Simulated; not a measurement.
# Ba_K in KF (Fm-3m), charge 0, part 2 of 2

One charge state (0) of a substitutional impurity in KF (Fm-3m), run in a cell of 54 host atoms with 1 K taken out and 1 Ba put in.

Plane-wave PAW DFT, PBEsol; relaxation and single points of a defect supercell.

So far: The starting structure; Relaxation, PBEsol.

**3. Levels and charges at this geometry**

Level of this step: plane-wave PAW DFT, PBEsol; single point of a neutral defect supercell on the structure relaxed with PBEsol; PAW set soft_1.

Defect states can disperse in a cell of this size, so the energy is taken again at a 2×2×2 shifted mesh, on the relaxed structure. This run also reports how far each state near the gap is spread, and the spin density at the nuclei.

The sampling is now a 2×2×2 shifted mesh.

q0_M1.point/input.yaml

```yaml
crystal:
  checkpoint: "../q0_M1.relax.run"
  host: checkpoint
basis:
  ecutwfc: 420
  xc_grid: 2
hamiltonian:
  xc: pbesol
  pseudopotentials: { kind: paw, paw: { folder: soft_1 }, xc_functional: pbe }
kpoints:
  mp_grid: { grid: [2, 2, 2], shift: [0.5, 0.5, 0.5] }
magnetization:
  spin_polarized: true
  initial_magnetization: 1
  spin_locking: { lock_magnetization: hard }
scf:
  occupations: { method: fermi_dirac, width: 0.01 }
  max_iter: 80
output:
  forces: true
  eigenvalues: true
  charged_corrections:
    epsilon: 2.02
    static_epsilon: 6.21
    defect_position: [0.666667, 0.666667, 0.333333]
  eigenstates: { localisation: true }
  populations: true
  efg: {}
  band_densities: [{ bands: [v1, v1] }, { bands: [c1, c1] }]
  write_density: true
  write_potential: true
  volumetric_format: npy
checkpoint:
  read: "../q0_M1.relax.run"
  write: "../q0_M1.point.run"
  compress: false
  write_wavefunctions: false
  write_every: 100000
```

Started as:

```
dft run input.yaml --threads 4 --pin off --max-ram 7536MiB --backend cpu --events-out ev --progress --plain --runs-dir out
```

Numbers of over 12 decimals in the logs are rounded to 6 here.

Log:

```text
[...]
crystal.checkpoint: the structure is that of <dir>, a `relax` run, at its step 4: its result, under pbesol at a charge of 0 e; 54 atoms read, 0 with a starting moment; crystal.structure_sha256 for this input is
Ba: output.efg is read without spin–orbit coupling, which moves field gradients at and beside such atoms by some per cent and up to a factor of two; PAW files take it under magnetization.noncollinear and magnetization.spin_orbit
[...]
Crystal: 54 atoms, lattice volume = 1009.949 Å³
Basis set: ecut = 420 eV, 19795 PW (Γ), exchange–correlation on 160×160×160 points (8 copies of the dense FFT grid, shifted against one another)
Bands: 271, of which v1, the nominal top of the filled ones, is band 217 counted from 1 (216 counted from 0)
Symmetry: 1 space group operations
[...]
k-points: 4 of 8 (time reversal used)
[...]
Starting moments: Σ|m| = 1 μB on 54 of 54 sites; this step starts from the density that it was given
[...]
SCF iter   7: F=-66961.819141 eV  HF=-66961.819141 eV  |F-HF|=1.80e-8  |Δ(HF+E_count)|=   3.75e-8  Δρ=1.10e-6 (↑1.10e-6 ↓9.18e-7)  dr2=2.46e-8  dr2_m=1.47e-10  M=1.000 μB ∫|m|=1.019 μB  ethr=7.25e-12  ⟨swp⟩=7.0  Hψ=10299  notcnv=0
SCF 1 converged in 7 iterations: F = -66961.819141 eV  dr2 = 2.46e-8
[...]
SCF converged after 7 iterations
Stability checked in part: among states of this total moment the steps that led to this state did not find it unstable. No probe was made; neither looks for a lower state of another moment (fixed_total_moment; see scf.lower_state_search)
Magnetization: 1.0000 μB (217.0000 up, 216.0000 down)
Absolute magnetization: 1.0223 μB (∫|ρ↑−ρ↓|, with the PAW one-centre terms)
[...]
Per-site moments (μB) at R_I (Å): [(0.00364387, 1.089773), (0.00252131, 1.074724), (0.00375799, 1.094727), [... 51 left out ...]
Free energy (F): -66961.819141 eV
[...]
Internal energy: -66961.819141 eV  (E = F + TS)
E sigma→0 (E₀):  -66961.819141 eV
Fermi energy:    8.204084 (↑ 8.625131, ↓ 4.863538) eV
[...]
--- Forces (eV/Å), atoms counted from 1 ---
  atom   1  K      0.00381018    -0.00385298    -0.00149039
  atom   2  F      0.00405035    -0.00912094     0.00260809
  [... 10 atoms left out ...]
  atom  13  K     -0.00056241    -0.00028439    -0.00040860
  [... 14 atoms left out ...]
  atom  28  F      0.00677217     0.00351503    -0.00785913
  [... 3 atoms left out ...]
  atom  32  F      0.00027154    -0.00952827     0.00526528
  [... 1 atom left out ...]
  atom  34  F      0.01546105    -0.00466138    -0.00667652
  [... 2 atoms left out ...]
  atom  37  K      0.00659309    -0.00385383    -0.00017141
  [... 1 atom left out ...]
  atom  39  K      0.00166125     0.00208987     0.00307962
  [... 4 atoms left out ...]
  atom  44  F     -0.01826238    -0.00091988     0.00911503
  [... 1 atom left out ...]
  atom  46  F     -0.00201177     0.00495811    -0.00765400
  [... 3 atoms left out ...]
  atom  50  F     -0.01053893    -0.00628635     0.00710882
  atom  51  Ba     0.00799540     0.00868444    -0.00631497
  [... 3 atoms left out ...]
  max |Σ_I F_I| component: 4.48e-7 eV/Å
--- PAW observables at the nuclei: V_zz in 10²¹ V/m², potentials from the cell's mean, atoms counted from 1 ---
  [... 24 lines on atoms farther from the defect left out ...]
  atom  13  K  V_zz =    -0.479881   η = 0.3582   by run symmetry: allowed
            electrostatic potential = -2064.634561 V   contact ρ = 34985.332945 e/Å³   contact ρ_s (e/Å³): all electrons +0.794100, valence +0.783234
  [... 28 lines on atoms farther from the defect left out ...]
  atom  28  F  V_zz =    -0.192842   η = 0.1235   by run symmetry: allowed
[...]
atom  32  F  V_zz =    -0.207508   η = 0.1129   by run symmetry: allowed
[...]
atom  34  F  V_zz =    -0.199310   η = 0.1203   by run symmetry: allowed
[...]
atom  37  K  V_zz =    -0.468308   η = 0.2947   by run symmetry: allowed
[...]
atom  39  K  V_zz =    -0.418749   η = 0.4614   by run symmetry: allowed
[...]
atom  44  F  V_zz =    -0.211706   η = 0.1152   by run symmetry: allowed
[...]
atom  46  F  V_zz =    -0.185870   η = 0.1325   by run symmetry: allowed
[...]
atom  50  F  V_zz =    -0.190604   η = 0.1277   by run symmetry: allowed
[...]
atom  51  Ba V_zz =    -0.258101   η = 0.4503   by run symmetry: allowed
[...]
--- Band table (eV; the first three rows and the last of 8) ---
[...]
[... further k-points left out ...]
--- Löwdin populations: 54 sites ---
  site symbol       q [e]    m [muB]
     0      K      8.1684     0.0276
     1      F      7.7758     0.0034
  [... 10 atoms left out ...]
    12      K      8.1839     0.0335
  [... 14 atoms left out ...]
    27      F      7.7708     0.0040
  [... 3 atoms left out ...]
    31      F      7.7708     0.0040
  [... 1 atom left out ...]
    33      F      7.7708     0.0040
  [... 2 atoms left out ...]
    36      K      8.1838     0.0334
  [... 1 atom left out ...]
    38      K      8.1855     0.0351
  [... 4 atoms left out ...]
    43      F      7.7708     0.0040
  [... 1 atom left out ...]
    45      F      7.7708     0.0040
  [... 3 atoms left out ...]
    49      F      7.7708     0.0040
    50     Ba      8.1348     0.0632
  [... 3 atoms left out ...]
  spilling = 0.005471 (of n_electrons = 433.000000)
--- Band densities, each state counted as filled ---
  window                                       electrons  max residual (eV)  cut levels
  bands: [v1, v1]                    1.000000 + 1.000000             4.8e-4           0
  bands: [c1, c1]                    1.000000 + 1.000000             4.7e-4           0
```

Elapsed: 3.8 min, on 4 threads of Intel Xeon Platinum 8259CL at 2.50GHz (Skylake/Cascade Lake), shared host; peak memory 5.3 GiB; 13 min of CPU time.

Under PBEsol at a 2×2×2 shifted mesh the largest force component on this structure is 0.02 eV/Å.

From eigenstates.tsv, first k-point; energies on the run's zero. The participation number counts the atoms that a state is spread over, of 54; bands count from 0.

| spin | band | energy (eV) | occupation | participation | largest share on | share |
| --- | --- | --- | --- | --- | --- | --- |
| down | 210 | 1.671 | 1.00 | 11.9 | F26 | 0.17 |
| down | 211 | 1.671 | 1.00 | 11.9 | F26 | 0.17 |
| down | 212 | 1.672 | 1.00 | 15.3 | F52 | 0.10 |
| down | 213 | 1.673 | 1.00 | 12.7 | F54 | 0.11 |
| down | 214 | 1.704 | 1.00 | 16.4 | F52 | 0.09 |
| down | 215 | 1.704 | 1.00 | 16.4 | F52 | 0.09 |
| down | 216 | 8.010 | 0.00 | 53.5 | F28 | 0.02 |
| down | 217 | 9.286 | 0.00 | 22.1 | Ba51 | 0.17 |
| down | 218 | 9.368 | 0.00 | 7.2 | Ba51 | 0.34 |
| down | 219 | 9.370 | 0.00 | 7.2 | Ba51 | 0.34 |
| down | 220 | 9.445 | 0.00 | 19.0 | Ba51 | 0.18 |
| up | 211 | 1.665 | 1.00 | 11.9 | F26 | 0.17 |
| up | 212 | 1.667 | 1.00 | 15.4 | F52 | 0.10 |
| up | 213 | 1.668 | 1.00 | 12.7 | F54 | 0.11 |
| up | 214 | 1.698 | 1.00 | 16.5 | F52 | 0.09 |
| up | 215 | 1.699 | 1.00 | 16.5 | F52 | 0.09 |
| up | 216 | 7.914 | 1.00 | 53.4 | F28 | 0.02 |
| up | 217 | 9.193 | 0.00 | 21.5 | Ba51 | 0.17 |
| up | 218 | 9.279 | 0.00 | 7.3 | Ba51 | 0.33 |
| up | 219 | 9.282 | 0.00 | 7.4 | Ba51 | 0.33 |
| up | 220 | 9.348 | 0.00 | 19.9 | Ba51 | 0.18 |
| up | 221 | 9.902 | 0.00 | 49.5 | F26 | 0.03 |

Valence electrons by atom (Löwdin), nearest atoms first, with the excess over far atoms of the same element, which can also hold differences between inequivalent host sites (the log counts sites from 0):

| atom | distance from the centre (Å) | electrons | excess |
| --- | --- | --- | --- |
| Ba51 | 0.00 | 8.135 | - |
| F44 | 2.56 | 7.771 | -0.005 |
| F34 | 2.56 | 7.771 | -0.005 |
| F28 | 2.56 | 7.771 | -0.005 |
| F32 | 2.56 | 7.771 | -0.005 |
| F46 | 2.56 | 7.771 | -0.005 |
| F50 | 2.56 | 7.771 | -0.005 |
| K13 | 3.83 | 8.184 | 0.014 |

The atoms' spheres hold 0.18 of the 1 μB, none over 0.01 μB.

Contact couplings A = (2/3) μ0 ge μB gN μN ρs / (2S h), for each element's most abundant magnetic isotope:

| atom | isotope | distance from the centre (Å) | contact spin density (e/Å³) | A (MHz) |
| --- | --- | --- | --- | --- |
| Ba51 | 137Ba | 0.00 | 4.92 | 364.8 |
| F28 | 19F | 2.56 | 0.392 | 244.2 |
| F34 | 19F | 2.56 | 0.391 | 243.8 |
| F46 | 19F | 2.56 | 0.391 | 243.7 |
| F44 | 19F | 2.56 | 0.391 | 243.7 |
| F32 | 19F | 2.56 | 0.391 | 243.6 |
| F50 | 19F | 2.56 | 0.391 | 243.5 |
| F26 | 19F | 4.58 | 0.313 | 195.3 |
| F52 | 19F | 4.59 | 0.312 | 194.8 |
| F54 | 19F | 4.57 | 0.297 | 185.0 |

Electrostatic potential energy in the ac plane at fractional y = 0.667, through the centre, with atoms of K and Ba within 0.45 Å of it. With pseudopotentials it is smooth inside the atoms' cores, unlike the true potential.

Ten even steps from '_' (-43 eV) to '@' (8 eV), each cell a mean:
```
____--##@@@@@@@@%%==..__..++%%@@@@@@@@**::____::##@@@@@@@@@@**::
==--==##@@@@@@@@@@%%**====**%%@@@@@@@@@@##==--==##@@@@@@@@@@@@##
%%%%%%%%@@@@@@@@@@@@@@%%%%%%@@@@@@@@@@@@@@@@%%%%%%@@@@@@@@@@@@@@
@@@@@@@@@@@@@@@@@@@@@@@@@@@@@@@@@@@@@@@@@@@@@@@@@@@@@@@@@@@@@@@@
@@@@@@@@@@@@@@@@@@@@@@@@@@@@@@@@@@@@@@@@@@@@@@@@@@@@@@@@@@@@@@@@
%%@@@@@@@@@@@@%%##**##%%@@@@@@@@@@@@%%****##%%@@@@@@@@@@@@%%####
--**%%@@@@@@@@##==....==##@@@@@@@@@@##--....==%%@@@@@@@@%%**--::
__::**@@@@@@@@%%++______--##@@@@@@@@%%==______==%%@@@@@@@@**::__
____--##@@@@@@@@%%==..__::**@@@@@@@@@@##==..__::**@@@@@@@@%%**::
++==++%%@@@@@@@@@@%%**++++##@@@@@@@@@@@@%%**++++##@@@@@@@@@@@@##
@@%%%%@@@@@@@@@@@@@@@@@@%%@@@@@@@@@@@@@@@@@@@@%%@@@@@@@@@@@@@@@@
@@@@@@@@@@@@@@@@@@@@@@@@@@@@@@@@@@@@@@@@@@@@@@@@@@@@@@@@@@@@@@@@
@@@@@@@@@@@@@@@@@@@@@@@@@@@@@@@@@@@@%%%%%%@@@@@@@@@@@@@@@@@@@@@@
%%@@@@@@@@@@@@%%####%%@@@@@@@@@@@@%%**====**##@@@@@@@@@@@@%%####
--**%%@@@@@@@@##==::::++%%@@@@@@@@%%++..____::**%%@@@@@@@@##--::
__..++%%@@@@@@%%==______==%%@@@@@@%%++..______::**%%@@@@@@##--__
____--##@@@@@@@@##--____::**@@@@@@@@%%==..______==##@@@@@@@@**::
++==++##@@@@@@@@@@%%**====##%%@@@@@@@@%%++--....==##@@@@@@@@@@##
@@%%%%@@@@@@@@@@@@@@@@%%%%%%@@@@@@@@@@@@@@%%##**##%%@@@@@@@@@@@@
@@@@@@@@@@@@@@@@@@@@@@@@@@@@@@@@@@@@@@@@@@@@@@@@@@@@@@@@@@@@@@@@
@@@@@@@@@@@@@@@@@@@@@@@@@@@@@@@@@@@@@@@@@@@@@@@@@@@@@@@@@@@@@@@@
%%@@@@@@@@@@@@%%######%%@@@@@@@@@@@@%%####%%@@@@@@@@@@@@@@%%####
--**%%@@@@@@@@%%++::::==##@@@@@@@@@@##==::--**%%@@@@@@@@@@##==::
__..++%%@@@@@@%%++..____--##@@@@@@@@##--____..++%%@@@@@@@@##--__
```
Columns run along a (11.3 Å; values clipped at the 3rd and 97th percentile), rows up along c (11.3 Å). Atoms in or near the plane, at fractional coordinates: K at (0.01, 0.99), K at (0.01, 0.33), K at (0.00, 0.67), K at (0.33, 0.00), K at (0.33, 0.33), K at (0.33, 0.67), K at (0.67, 0.99), Ba at (0.67, 0.33), K at (0.67, 0.67).

Valence density in the ac plane at fractional y = 0.667, through the centre, with atoms of K and Ba within 0.45 Å of it. It is the smooth field of the valence electrons, not physical close to the nuclei.

Ten even steps from '_' (0.0 e/Å³) to '@' (4.2 e/Å³), each cell a mean:
```
@@@@++..__________--##@@##::__________..**@@@@++..__________::**
==++--..____________::----::____________..--++--..____________..
________________________________________________________________
________________________________________________________________
________________________________________________________________
________________..::..________________..::..________________....
++::__________..--####==..__________..==##**--..__________::++**
@@**::__________--%%@@@@==..__________==%%@@%%==__________..**@@
@@%%==..__________--##%%**::__________..==##%%++..__________::**
--==::______________..--::..______________::--::..____________..
________________________________________________________________
________________________________________________________________
________________________________________________________________
________________......______________..::::..________________....
++::__________..--****--..__________::--::::::..__________..==**
@@##--__________--%%@@%%==__________..--....::::..________..==@@
%%%%++..________..==%%@@**::__________::::::..--::__________..++
--==--..____________::==--..____________..::::::::____________..
____________________________________________....________________
________________________________________________________________
________________________________________________________________
________________......________________....__________________....
==::____________::****==..__________..--++==::____________..==++
@@##::__________::##@@@@++..________..==%%@@##::__________..++@@
```
Columns run along a (11.3 Å), rows up along c (11.3 Å). Atoms in or near the plane, at fractional coordinates: K at (0.01, 0.99), K at (0.01, 0.33), K at (0.00, 0.67), K at (0.33, 0.00), K at (0.33, 0.33), K at (0.33, 0.67), K at (0.67, 0.99), Ba at (0.67, 0.33), K at (0.67, 0.67).

From the caveats of place-levels on the PBEsol run of this state at a 2×2×2 shifted mesh, each cut to its opening words:

- charge 0 (1 μB): a band-filling correction moves a carrier to the host's band edge, which changes its energy by -0.117 eV
- charge 0 (1 μB): its alignment with the host at atomic sites is doubtful: the cell is too small to show whether the defect's potential has decayed: take a larger one
- charge 0 (1 μB): its moments are held at its close (magnetization.spin_locking), by a field of 0.194 eV a Bohr magneton, and its energy and levels are of the state that this [...]

**4. Results**

- charge: 0
- total moment: 1.00 μB, locked in the input
- energy gained in the first finished relaxation of this state as set up: 0.64 eV, from the randomly displaced start
- largest displacement from the ideal sites: 0.10 Å
- neighbours of Ba51: F 2.56, F 2.56, F 2.56, F 2.56, F 2.56, F 2.56 Å
- move of Ba51 off its site: 0.00 Å
- states at the filling edge: highest filled above lowest empty

At charge 0 the cell relaxes by 0.64 eV from its start (a figure that depends in part on that start) in its first finished relaxation; after the last one (PBEsol) atoms stand up to 0.10 Å from the ideal sites. place-levels (PBEsol) holds charge 0 at 1 μB, and puts (+1/0) at 6.22 eV (with band filling) above the valence top, with a gap of 6.15 eV. The energy fell by 0.641 eV from the randomly displaced start; against the sites as typed, F34 ends farthest off, by 0.10 Å. Under PBEsol at a 2×2×2 shifted mesh, the highest filled level lies above the lowest empty one, over k-points or spin channels, under a smearing of 0.01 eV. Under PBEsol at a 2×2×2 shifted mesh, the place-levels run that reads this state adds a band-filling term of -0.12 eV, which it does where it finds carriers beyond a band edge of the host. Under PBEsol the spin or a carrier reads as spread out; as far as it is, those hyperfine couplings shrink as the cell grows and aren't those of a centre alone. Keep in mind: PBEsol makes the gap too small and tends to spread out bound carriers; spin–orbit coupling, which can matter with heavy atoms, is left out.

[Logs are printed without paths, hosts, clocks, repeated set-up lines and the standing remarks that a program may print on its own settings, such as how far it seeks lower states.]

[Hosts, paths, dates, database ids (printed as entryN), source tags and the programs' standing remarks are cut or masked in the printed files.]

[A defect's name tells the site on which it was built; relaxed atoms can leave that site.]

[For some hosts the program warned that the k-mesh of the response run may be too coarse for force constants and the static dielectric constant; such warnings are not shown here.]
